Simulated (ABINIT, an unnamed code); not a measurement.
# A GW chain in ABINIT: SnS2 (P6_3mc), part 2 of 3

How does a plane-wave GW calculation on SnS2 (P6_3mc) run from the first input to the gap?

ABINIT 10.8.3; PBEsol and many-body steps on it, plane waves. Known limits of the many-body steps: not at the basis limit; no spin-orbit coupling; coarse k mesh.

So far. Step 2 (Ground state): The gap is indirect, with the least direct gap 0.21 eV higher.

## 3. Bands along the symmetry lines

Level of this step: DFT, PBEsol, plane waves, norm-conserving pseudopotentials (ABINIT).

Levels along a band path, at the cheap level, show where the edges lie and whether the meshes to come will hold them.

Contents of run.abi:

```
acell 3*1.0 Angstrom
rprim 
  3.675846880480 -0.000000000020 0.000000000000
  -1.837923440222 3.183376778928 0.000000000000
  0.000000000000 0.000000000000 12.338948620000
ntypat 2
znucl 50 16
natom 6
typat 1 1 2 2 2 2
xred 
  0.333333333333 0.666666666667 0.625000000000
  0.666666666667 0.333333333333 0.125000000000
  0.666666666667 0.333333333333 0.743404120000
  0.333333333333 0.666666666667 0.243404120000
  0.000000000000 0.000000000000 0.006587810000
  0.000000000000 0.000000000000 0.506587810000
pp_dirpath "pseudos"
pseudos "Sn.upf, S.upf"
ecut 38
iscf -2
irdden 1
kptopt 0
nkpt 75
kpt 
  0.00000000 0.00000000 0.00000000
  0.06250000 0.00000000 0.00000000
  0.12500000 0.00000000 0.00000000
  0.18750000 0.00000000 0.00000000
  0.25000000 0.00000000 0.00000000
  0.31250000 0.00000000 0.00000000
  0.37500000 0.00000000 0.00000000
  0.43750000 0.00000000 0.00000000
  0.50000000 0.00000000 0.00000000
  0.47916667 0.04166667 0.00000000
  0.45833333 0.08333333 0.00000000
  0.43750000 0.12500000 0.00000000
  0.41666666 0.16666666 0.00000000
  0.39583333 0.20833333 0.00000000
  0.37500000 0.25000000 0.00000000
  0.35416666 0.29166666 0.00000000
  0.33333333 0.33333333 0.00000000
  0.29166666 0.29166666 0.00000000
  0.25000000 0.25000000 0.00000000
  0.20833333 0.20833333 0.00000000
  0.16666666 0.16666666 0.00000000
  0.12500000 0.12500000 0.00000000
  0.08333333 0.08333333 0.00000000
  0.04166667 0.04166667 0.00000000
  0.00000000 0.00000000 0.00000000
  0.00000000 0.00000000 0.06250000
  0.00000000 0.00000000 0.12500000
  0.00000000 0.00000000 0.18750000
  0.00000000 0.00000000 0.25000000
  0.00000000 0.00000000 0.31250000
  0.00000000 0.00000000 0.37500000
  0.00000000 0.00000000 0.43750000
  0.00000000 0.00000000 0.50000000
  0.06250000 0.00000000 0.50000000
  0.12500000 0.00000000 0.50000000
  0.18750000 0.00000000 0.50000000
  0.25000000 0.00000000 0.50000000
  0.31250000 0.00000000 0.50000000
  0.37500000 0.00000000 0.50000000
  0.43750000 0.00000000 0.50000000
  0.50000000 0.00000000 0.50000000
  0.47916667 0.04166667 0.50000000
  0.45833333 0.08333333 0.50000000
  0.43750000 0.12500000 0.50000000
  0.41666666 0.16666666 0.50000000
  0.39583333 0.20833333 0.50000000
  0.37500000 0.25000000 0.50000000
  0.35416666 0.29166666 0.50000000
  0.33333333 0.33333333 0.50000000
  0.29166666 0.29166666 0.50000000
  0.25000000 0.25000000 0.50000000
  0.20833333 0.20833333 0.50000000
  0.16666666 0.16666666 0.50000000
  0.12500000 0.12500000 0.50000000
  0.08333333 0.08333333 0.50000000
  0.04166667 0.04166667 0.50000000
  0.00000000 0.00000000 0.50000000
  0.50000000 0.00000000 0.50000000
  0.50000000 0.00000000 0.43750000
  0.50000000 0.00000000 0.37500000
  0.50000000 0.00000000 0.31250000
  0.50000000 0.00000000 0.25000000
  0.50000000 0.00000000 0.18750000
  0.50000000 0.00000000 0.12500000
  0.50000000 0.00000000 0.06250000
  0.50000000 0.00000000 0.00000000
  0.33333333 0.33333333 0.50000000
  0.33333333 0.33333333 0.43750000
  0.33333333 0.33333333 0.37500000
  0.33333333 0.33333333 0.31250000
  0.33333333 0.33333333 0.25000000
  0.33333333 0.33333333 0.18750000
  0.33333333 0.33333333 0.12500000
  0.33333333 0.33333333 0.06250000
  0.33333333 0.33333333 0.00000000
istwfk *1
nband 41
nbdbuf 2
tolwfr 1e-08
nstep 40
prtwf 0
prtvol 0
indata_prefix "in"
outdata_prefix "out"
tmpdata_prefix "tmp"
```

Started as:

```
> OMP_NUM_THREADS=1 mpirun -n 8 abinit run.abi > log
```

Numbers of over 12 decimals in the logs are rounded to 6 here.

The log of the run:

```text
.Version 10.8.3 of ABINIT. v10.8.2 released Aug 2026.

 Symmetries : space group P6_3 m c (#186); Bravais hP (primitive hexag.)
[... echo of the input left out ...]
== DATASET  1 ==================================================================
-   mpi_nproc: 8, omp_nthreads: 1 (-1 if OMP is not activated)

--- !DatasetInfo
iteration_state: {dtset: 1, }
dimensions: {natom: 6, nkpt: 75, mband: 41, nsppol: 1, nspinor: 1, nspden: 1, mpw: 11033, }
cutoff_energies: {ecut:  38.0, pawecutdg:  -1.0, }
electrons: {nelect:   6.80000000E+01, charge:   0.00000000E+00, occopt:   1.00000000E+00, tsmear:   1.00000000E-02, }

 Real(R)+Recip(G) space primitive vectors, cartesian coordinates (Bohr,Bohr^-1):
 R(1)=  6.9463439  0.0000000  0.0000000  G(1)=  0.1439606  0.0831157  0.0000000
 R(2)= -3.4731719  6.0157103  0.0000000  G(2)=  0.0000000  0.1662314  0.0000000
 R(3)=  0.0000000  0.0000000 23.3172336  G(3)=  0.0000000  0.0000000  0.0428867
 Unit cell volume ucvol=  9.7436172E+02 bohr^3
 Angles (23,13,12)=  9.00000000E+01  9.00000000E+01  1.20000000E+02 degrees

 getcut: wavevector=  0.0000  0.0000  0.0000  ngfft=  40  40 135
         ecut(hartree)=     38.000   => boxcut(ratio)=   2.07096

--- Pseudopotential description ------------------------------------------------
- Sn Generated using ONCVPSP code by D. R. Hamann
- 50.00000  22.00000  180301                  znucl, zion, pspdat
12 -116133 2 -1 1628                          pspcod,pspxc,lmax,lloc,mmax
     nproj     2     2     2
  pspatm : epsatm=   27.40034533
         --- l  ekb(1:nproj) -->
             0    9.713037   -0.634809
             1    4.010174   -0.276233
             2   -2.400688   -0.611864
 pspatm: atomic psp has been read  and splines computed

- S Generated using ONCVPSP code by D. R. Hamann
- 16.00000   6.00000  180301                  znucl, zion, pspdat
12 -116133 2 -1 1146                          pspcod,pspxc,lmax,lloc,mmax
     nproj     2     2     2
  pspatm : epsatm=    8.71840686
         --- l  ekb(1:nproj) -->
[...]
pspatm: atomic psp has been read  and splines computed

--------------------------------------------------------------------------------

================================================================================
 prteigrs : about to open file out_EIG
 Non-SCF case, kpt    1 (  0.00000  0.00000  0.00000), residuals and eigenvalues=
  3.52E-09  7.90E-09  5.67E-09  8.55E-09  2.43E-09  3.96E-09  2.18E-09  2.62E-09
  2.19E-09  5.37E-09  2.33E-09  9.15E-09  9.82E-09  7.48E-09  1.51E-09  3.08E-09
  1.27E-09  5.38E-09  7.48E-09  6.17E-09  9.51E-09  4.13E-09  5.18E-09  1.57E-09
[...]
6.69E-09
 -4.5847E+00 -4.5847E+00 -2.9610E+00 -2.9610E+00 -2.9610E+00 -2.9610E+00
 -2.9610E+00 -2.9610E+00 -6.2017E-01 -6.2017E-01 -6.2016E-01 -6.2016E-01
 -6.1874E-01 -6.1868E-01 -6.1771E-01 -6.1771E-01 -6.1768E-01 -6.1768E-01
[...]
2.6397E-03  6.8973E-03  6.8973E-03  1.4152E-02  2.5780E-02  2.5780E-02
  1.0499E-01  1.1658E-01  1.1658E-01  1.3073E-01  2.4150E-01  2.4150E-01
  3.4712E-01  3.6250E-01  3.6250E-01  3.9598E-01  4.1958E-01

--- !ResultsGS
iteration_state: {dtset: 1, }
comment   : Summary of ground state results
lattice_vectors:
- [  6.9463439,  -0.0000000,   0.0000000, ]
- [ -3.4731719,   6.0157103,   0.0000000, ]
- [  0.0000000,   0.0000000,  23.3172336, ]
lattice_lengths: [   6.94634,    6.94634,   23.31723, ]
lattice_angles: [ 90.000,  90.000, 120.000, ] # degrees, (23, 13, 12)
lattice_volume:   9.7436172E+02
convergence: {deltae:  0.000E+00, res2:  0.000E+00, residm:  9.995E-09, diffor:  0.000E+00, }
etotal    :  -4.86999109E+02
entropy   :   0.00000000E+00
fermie    :   1.42471342E-01
cartesian_stress_tensor: null
pressure_GPa: null
xred      :
- [  3.3333E-01,   6.6667E-01,   6.2500E-01, Sn]
- [  6.6667E-01,   3.3333E-01,   1.2500E-01, Sn]
- [  6.6667E-01,   3.3333E-01,   7.4340E-01,  S]
- [  3.3333E-01,   6.6667E-01,   2.4340E-01,  S]
- [  1.8504E-17,   1.1102E-16,   6.5878E-03,  S]
- [  1.8504E-17,   1.1102E-16,   5.0659E-01,  S]
cartesian_forces: null
force_length_stats: {min: null, max: null, mean: null, }

 Integrated electronic density in atomic spheres:
 ------------------------------------------------
 Atom  Sphere_radius  Integrated_density
[...]
================================================================================

 ----iterations are completed or convergence reached----

 Mean square residual over all n,k,spin=   49.142E-10; max=  99.949E-10
 reduced coordinates (array xred) for    6 atoms
[...]
0.000000000000      0.000000000000      0.006587810000
       0.000000000000      0.000000000000      0.506587810000

 cartesian coordinates (angstrom) at end:
    1      1.2e-11     2.122251     7.711843
    2      1.837923     1.061126     1.542369
    3      1.837923     1.061126     9.172825
    4      1.2e-11     2.122251     3.003351
    5     -0.000000     0.000000     0.081287
    6     -0.000000     0.000000     6.250761
 length scales=  1.889726125908  1.889726125908  1.889726125908 bohr
              =  1.000000000000  1.000000000000  1.000000000000 angstroms
 prteigrs : about to open file out_EIG
 Eigenvalues (hartree) for nkpt=  75  k points:
 kpt#   1, nband= 41, wtk=  1.00000, kpt=  0.0000  0.0000  0.0000 (reduced coord)
[...]
kpt#   2, nband= 41, wtk=  1.00000, kpt=  0.0625  0.0000  0.0000 (reduced coord)
[...]
kpt#   3, nband= 41, wtk=  1.00000, kpt=  0.1250  0.0000  0.0000 (reduced coord)
[...]
kpt#  74, nband= 41, wtk=  1.00000, kpt=  0.3333  0.3333  0.0625 (reduced coord)
[...]
0.41944
 kpt#  75, nband= 41, wtk=  1.00000, kpt=  0.3333  0.3333  0.0000 (reduced coord)
[...]
0.00264    0.00690    0.00690    0.01415    0.02578    0.02578    0.10499    0.11658
   0.11658    0.13073    0.24150    0.24150    0.34712    0.36250    0.36250    0.39598
   0.41958

== END DATASET(S) ==============================================================
================================================================================

 -outvars: echo values of variables after computation  --------
            nband          41
             nkpt          75
          spgroup         186
 [... the other variables as echoed above ...]

 Calculation completed.
```

This step gave:

| Item | Value |
| --- | --- |
| gap | 1.316 eV |
| k of the valence top | 0.125, 0.125, 0 |
| k of the conduction bottom | 0.5, 0, 0 |
| least direct gap | 1.545 eV |

The gap is 1.316 eV, −0.016 eV from the run before at this level.

Electronic bands along the path, in eV, zero at the top of the highest filled band:

```csv
point,band 31,band 32,band 33,band 34,band 35,band 36,band 37,band 38
Γ,-0.23,-0.16,-0.16,-0.06,1.90,2.88,3.57,3.66
halfway,-1.09,-0.22,-0.10,-0.07,2.36,2.60,4.58,5.08
M,-0.72,-0.43,-0.31,-0.23,1.32,1.61,4.48,4.76
halfway,-0.94,-0.83,-0.42,-0.36,2.19,2.35,5.49,5.70
K,-1.04,-0.72,-0.72,-0.34,2.68,2.68,5.55,5.97
halfway,-0.98,-0.71,-0.65,-0.02,2.70,2.91,5.36,5.53
Γ,-0.23,-0.16,-0.16,-0.06,1.90,2.88,3.57,3.66
halfway,-0.22,-0.22,-0.17,-0.17,2.10,2.77,3.59,3.64
A,-0.19,-0.19,-0.19,-0.19,2.48,2.48,3.61,3.61
halfway,-0.48,-0.48,-0.14,-0.14,2.48,2.48,4.84,4.84
L,-0.60,-0.60,-0.33,-0.33,1.53,1.53,4.58,4.58
halfway,-0.85,-0.85,-0.45,-0.45,2.29,2.29,5.59,5.59
H,-0.68,-0.68,-0.68,-0.68,2.61,2.61,6.09,6.09
halfway,-0.98,-0.98,-0.19,-0.19,2.81,2.81,5.35,5.35
A,-0.19,-0.19,-0.19,-0.19,2.48,2.48,3.61,3.61
jump to L,-0.60,-0.60,-0.33,-0.33,1.53,1.53,4.58,4.58
halfway,-0.71,-0.41,-0.40,-0.26,1.39,1.60,4.51,4.69
M,-0.72,-0.43,-0.31,-0.23,1.32,1.61,4.48,4.76
jump to H,-0.68,-0.68,-0.68,-0.68,2.61,2.61,6.09,6.09
halfway,-0.93,-0.70,-0.70,-0.44,2.64,2.64,5.72,6.03
K,-1.04,-0.72,-0.72,-0.34,2.68,2.68,5.55,5.97
```

## 4. Empty states on the mesh, 3×3×1 mesh, 765 bands

The sums over transitions need many empty states on a uniform mesh; this step solves for them.

Contents of run.abi:

```
acell 3*1.0 Angstrom
rprim 
  3.675846880480 -0.000000000020 0.000000000000
  -1.837923440222 3.183376778928 0.000000000000
  0.000000000000 0.000000000000 12.338948620000
ntypat 2
znucl 50 16
natom 6
typat 1 1 2 2 2 2
xred 
  0.333333333333 0.666666666667 0.625000000000
  0.666666666667 0.333333333333 0.125000000000
  0.666666666667 0.333333333333 0.743404120000
  0.333333333333 0.666666666667 0.243404120000
  0.000000000000 0.000000000000 0.006587810000
  0.000000000000 0.000000000000 0.506587810000
pp_dirpath "pseudos"
pseudos "Sn.upf, S.upf"
ecut 38
ngkpt 3 3 1
nshiftk 1
shiftk 0 0 0
kptopt 1
chksymbreak 0
iscf -2
irdden 1
istwfk *1
nband 765
nbdbuf 68
tolwfr 1e-09
nstep 60
prtvol 0
indata_prefix "in"
outdata_prefix "out"
tmpdata_prefix "tmp"
```

The log of the run:

```text
.Version 10.8.3 of ABINIT. v10.8.2 released Aug 2026.

 Symmetries : space group P6_3 m c (#186); Bravais hP (primitive hexag.)
[... echo of the input left out ...]
== DATASET  1 ==================================================================
-   mpi_nproc: 8, omp_nthreads: 1 (-1 if OMP is not activated)
-    --> not optimal distribution: autoparal keyword recommended in input file <--

--- !DatasetInfo
iteration_state: {dtset: 1, }
dimensions: {natom: 6, nkpt: 3, mband: 765, nsppol: 1, nspinor: 1, nspden: 1, mpw: 11033, }
cutoff_energies: {ecut:  38.0, pawecutdg:  -1.0, }
electrons: {nelect:   6.80000000E+01, charge:   0.00000000E+00, occopt:   1.00000000E+00, tsmear:   1.00000000E-02, }

 Real(R)+Recip(G) space primitive vectors, cartesian coordinates (Bohr,Bohr^-1):
 R(1)=  6.9463439  0.0000000  0.0000000  G(1)=  0.1439606  0.0831157  0.0000000
 R(2)= -3.4731719  6.0157103  0.0000000  G(2)=  0.0000000  0.1662314  0.0000000
 R(3)=  0.0000000  0.0000000 23.3172336  G(3)=  0.0000000  0.0000000  0.0428867
 Unit cell volume ucvol=  9.7436172E+02 bohr^3
 Angles (23,13,12)=  9.00000000E+01  9.00000000E+01  1.20000000E+02 degrees

 getcut: wavevector=  0.0000  0.0000  0.0000  ngfft=  40  40 135
         ecut(hartree)=     38.000   => boxcut(ratio)=   2.07096

--- Pseudopotential description ------------------------------------------------
- Sn Generated using ONCVPSP code by D. R. Hamann
- 50.00000  22.00000  180301                  znucl, zion, pspdat
12 -116133 2 -1 1628                          pspcod,pspxc,lmax,lloc,mmax
     nproj     2     2     2
  pspatm : epsatm=   27.40034533
         --- l  ekb(1:nproj) -->
             0    9.713037   -0.634809
             1    4.010174   -0.276233
             2   -2.400688   -0.611864
 pspatm: atomic psp has been read  and splines computed

- S Generated using ONCVPSP code by D. R. Hamann
- 16.00000   6.00000  180301                  znucl, zion, pspdat
12 -116133 2 -1 1146                          pspcod,pspxc,lmax,lloc,mmax
     nproj     2     2     2
  pspatm : epsatm=    8.71840686
         --- l  ekb(1:nproj) -->
[...]
pspatm: atomic psp has been read  and splines computed

--------------------------------------------------------------------------------

================================================================================
 prteigrs : about to open file out_EIG
 Non-SCF case, kpt    1 (  0.00000  0.00000  0.00000), residuals and eigenvalues=
  9.79E-10  2.76E-11  6.08E-10  5.31E-10  5.32E-10  6.41E-10  6.34E-10  7.04E-10
  1.04E-10  1.12E-10  7.62E-11  1.13E-10  9.01E-11  1.15E-10  1.17E-10  9.92E-11
  9.02E-11  1.13E-10  8.09E-10  9.29E-10  1.39E-11  7.75E-10  9.34E-10  1.49E-11
[...]
8.53E-04  1.38E-03  7.71E-04  3.05E-03  2.03E-03
 -4.5847E+00 -4.5847E+00 -2.9610E+00 -2.9610E+00 -2.9610E+00 -2.9610E+00
 -2.9610E+00 -2.9610E+00 -6.2017E-01 -6.2017E-01 -6.2016E-01 -6.2016E-01
 -6.1874E-01 -6.1868E-01 -6.1771E-01 -6.1771E-01 -6.1768E-01 -6.1768E-01
[...]
6.0617E+00  6.0638E+00  6.0671E+00  6.0701E+00  6.0703E+00  6.0828E+00
  6.0836E+00  6.1167E+00  6.1225E+00  6.1233E+00  6.1302E+00  6.1344E+00
[...]
prteigrs : prtvol=0 or 1, do not print more k-points.

--- !ResultsGS
iteration_state: {dtset: 1, }
comment   : Summary of ground state results
lattice_vectors:
- [  6.9463439,  -0.0000000,   0.0000000, ]
- [ -3.4731719,   6.0157103,   0.0000000, ]
- [  0.0000000,   0.0000000,  23.3172336, ]
lattice_lengths: [   6.94634,    6.94634,   23.31723, ]
lattice_angles: [ 90.000,  90.000, 120.000, ] # degrees, (23, 13, 12)
lattice_volume:   9.7436172E+02
convergence: {deltae:  0.000E+00, res2:  0.000E+00, residm:  9.987E-10, diffor:  0.000E+00, }
etotal    :  -4.86999109E+02
entropy   :   0.00000000E+00
fermie    :   1.42471342E-01
cartesian_stress_tensor: null
pressure_GPa: null
xred      :
- [  3.3333E-01,   6.6667E-01,   6.2500E-01, Sn]
- [  6.6667E-01,   3.3333E-01,   1.2500E-01, Sn]
- [  6.6667E-01,   3.3333E-01,   7.4340E-01,  S]
- [  3.3333E-01,   6.6667E-01,   2.4340E-01,  S]
- [  1.8504E-17,   1.1102E-16,   6.5878E-03,  S]
- [  1.8504E-17,   1.1102E-16,   5.0659E-01,  S]
cartesian_forces: null
force_length_stats: {min: null, max: null, mean: null, }

 Integrated electronic density in atomic spheres:
 ------------------------------------------------
 Atom  Sphere_radius  Integrated_density
[...]
================================================================================

 ----iterations are completed or convergence reached----

 Mean square residual over all n,k,spin=   36.363E-11; max=  99.865E-11
 reduced coordinates (array xred) for    6 atoms
[...]
0.000000000000      0.000000000000      0.006587810000
       0.000000000000      0.000000000000      0.506587810000

 cartesian coordinates (angstrom) at end:
    1      1.2e-11     2.122251     7.711843
    2      1.837923     1.061126     1.542369
    3      1.837923     1.061126     9.172825
    4      1.2e-11     2.122251     3.003351
    5     -0.000000     0.000000     0.081287
    6     -0.000000     0.000000     6.250761
 length scales=  1.889726125908  1.889726125908  1.889726125908 bohr
              =  1.000000000000  1.000000000000  1.000000000000 angstroms
 prteigrs : about to open file out_EIG
 Eigenvalues (hartree) for nkpt=   3  k points:
 kpt#   1, nband=765, wtk=  0.11111, kpt=  0.0000  0.0000  0.0000 (reduced coord)
[...]
5.99765    5.99765    6.01516    6.04463    6.04467    6.06159    6.06168    6.06377
   6.06707    6.07010    6.07033    6.08284    6.08356    6.11671    6.12254    6.12330
   6.13023    6.13439    6.14501    6.15600    6.16878
 prteigrs : prtvol=0 or 1, do not print more k-points.

== END DATASET(S) ==============================================================
================================================================================

 -outvars: echo values of variables after computation  --------
            nband         765
             nkpt           3
          spgroup         186
 [... the other variables as echoed above ...]

 Calculation completed.
```

Numbers from this step:

| Item | Value |
| --- | --- |
| gap | 1.901 eV |
| k of the valence top | 0, 0, 0 |
| k of the conduction bottom | 0.3333, 0, 0 |
| least direct gap | 1.958 eV |
| k points computed | 3 |
| lowest point of the top converged band, above the valence top | 150.3094 eV |

On this mesh the gap is 1.901 eV. The earlier step found 1.332 eV, so this mesh misses an edge.

[end of part 2 of 3]

[Paths, hosts, dates, memory and timing lines, banners, echoed tables and standing remarks are left out of the program output.]

[Logs are printed without paths, hosts, clocks, repeated set-up lines and the standing remarks that a program may print on its own settings, such as how far it seeks lower states.]

[Runs of the session that timed out or met a known fault of the program may be left out.]

[Hosts, paths, dates, database ids (printed as entryN), source tags and the programs' standing remarks are cut or masked in the printed files.]

[G0W0 gaps are taken among the corrected bands and points alone; a level outside them can change the order at an edge.]

[Where the unnamed code stands beside ABINIT at settings called matched, ABINIT's density can come from a denser mesh and the files from another edition; pairs whose starting gaps differed by over 0.03 eV were left out, so agreement reads better than it is.]
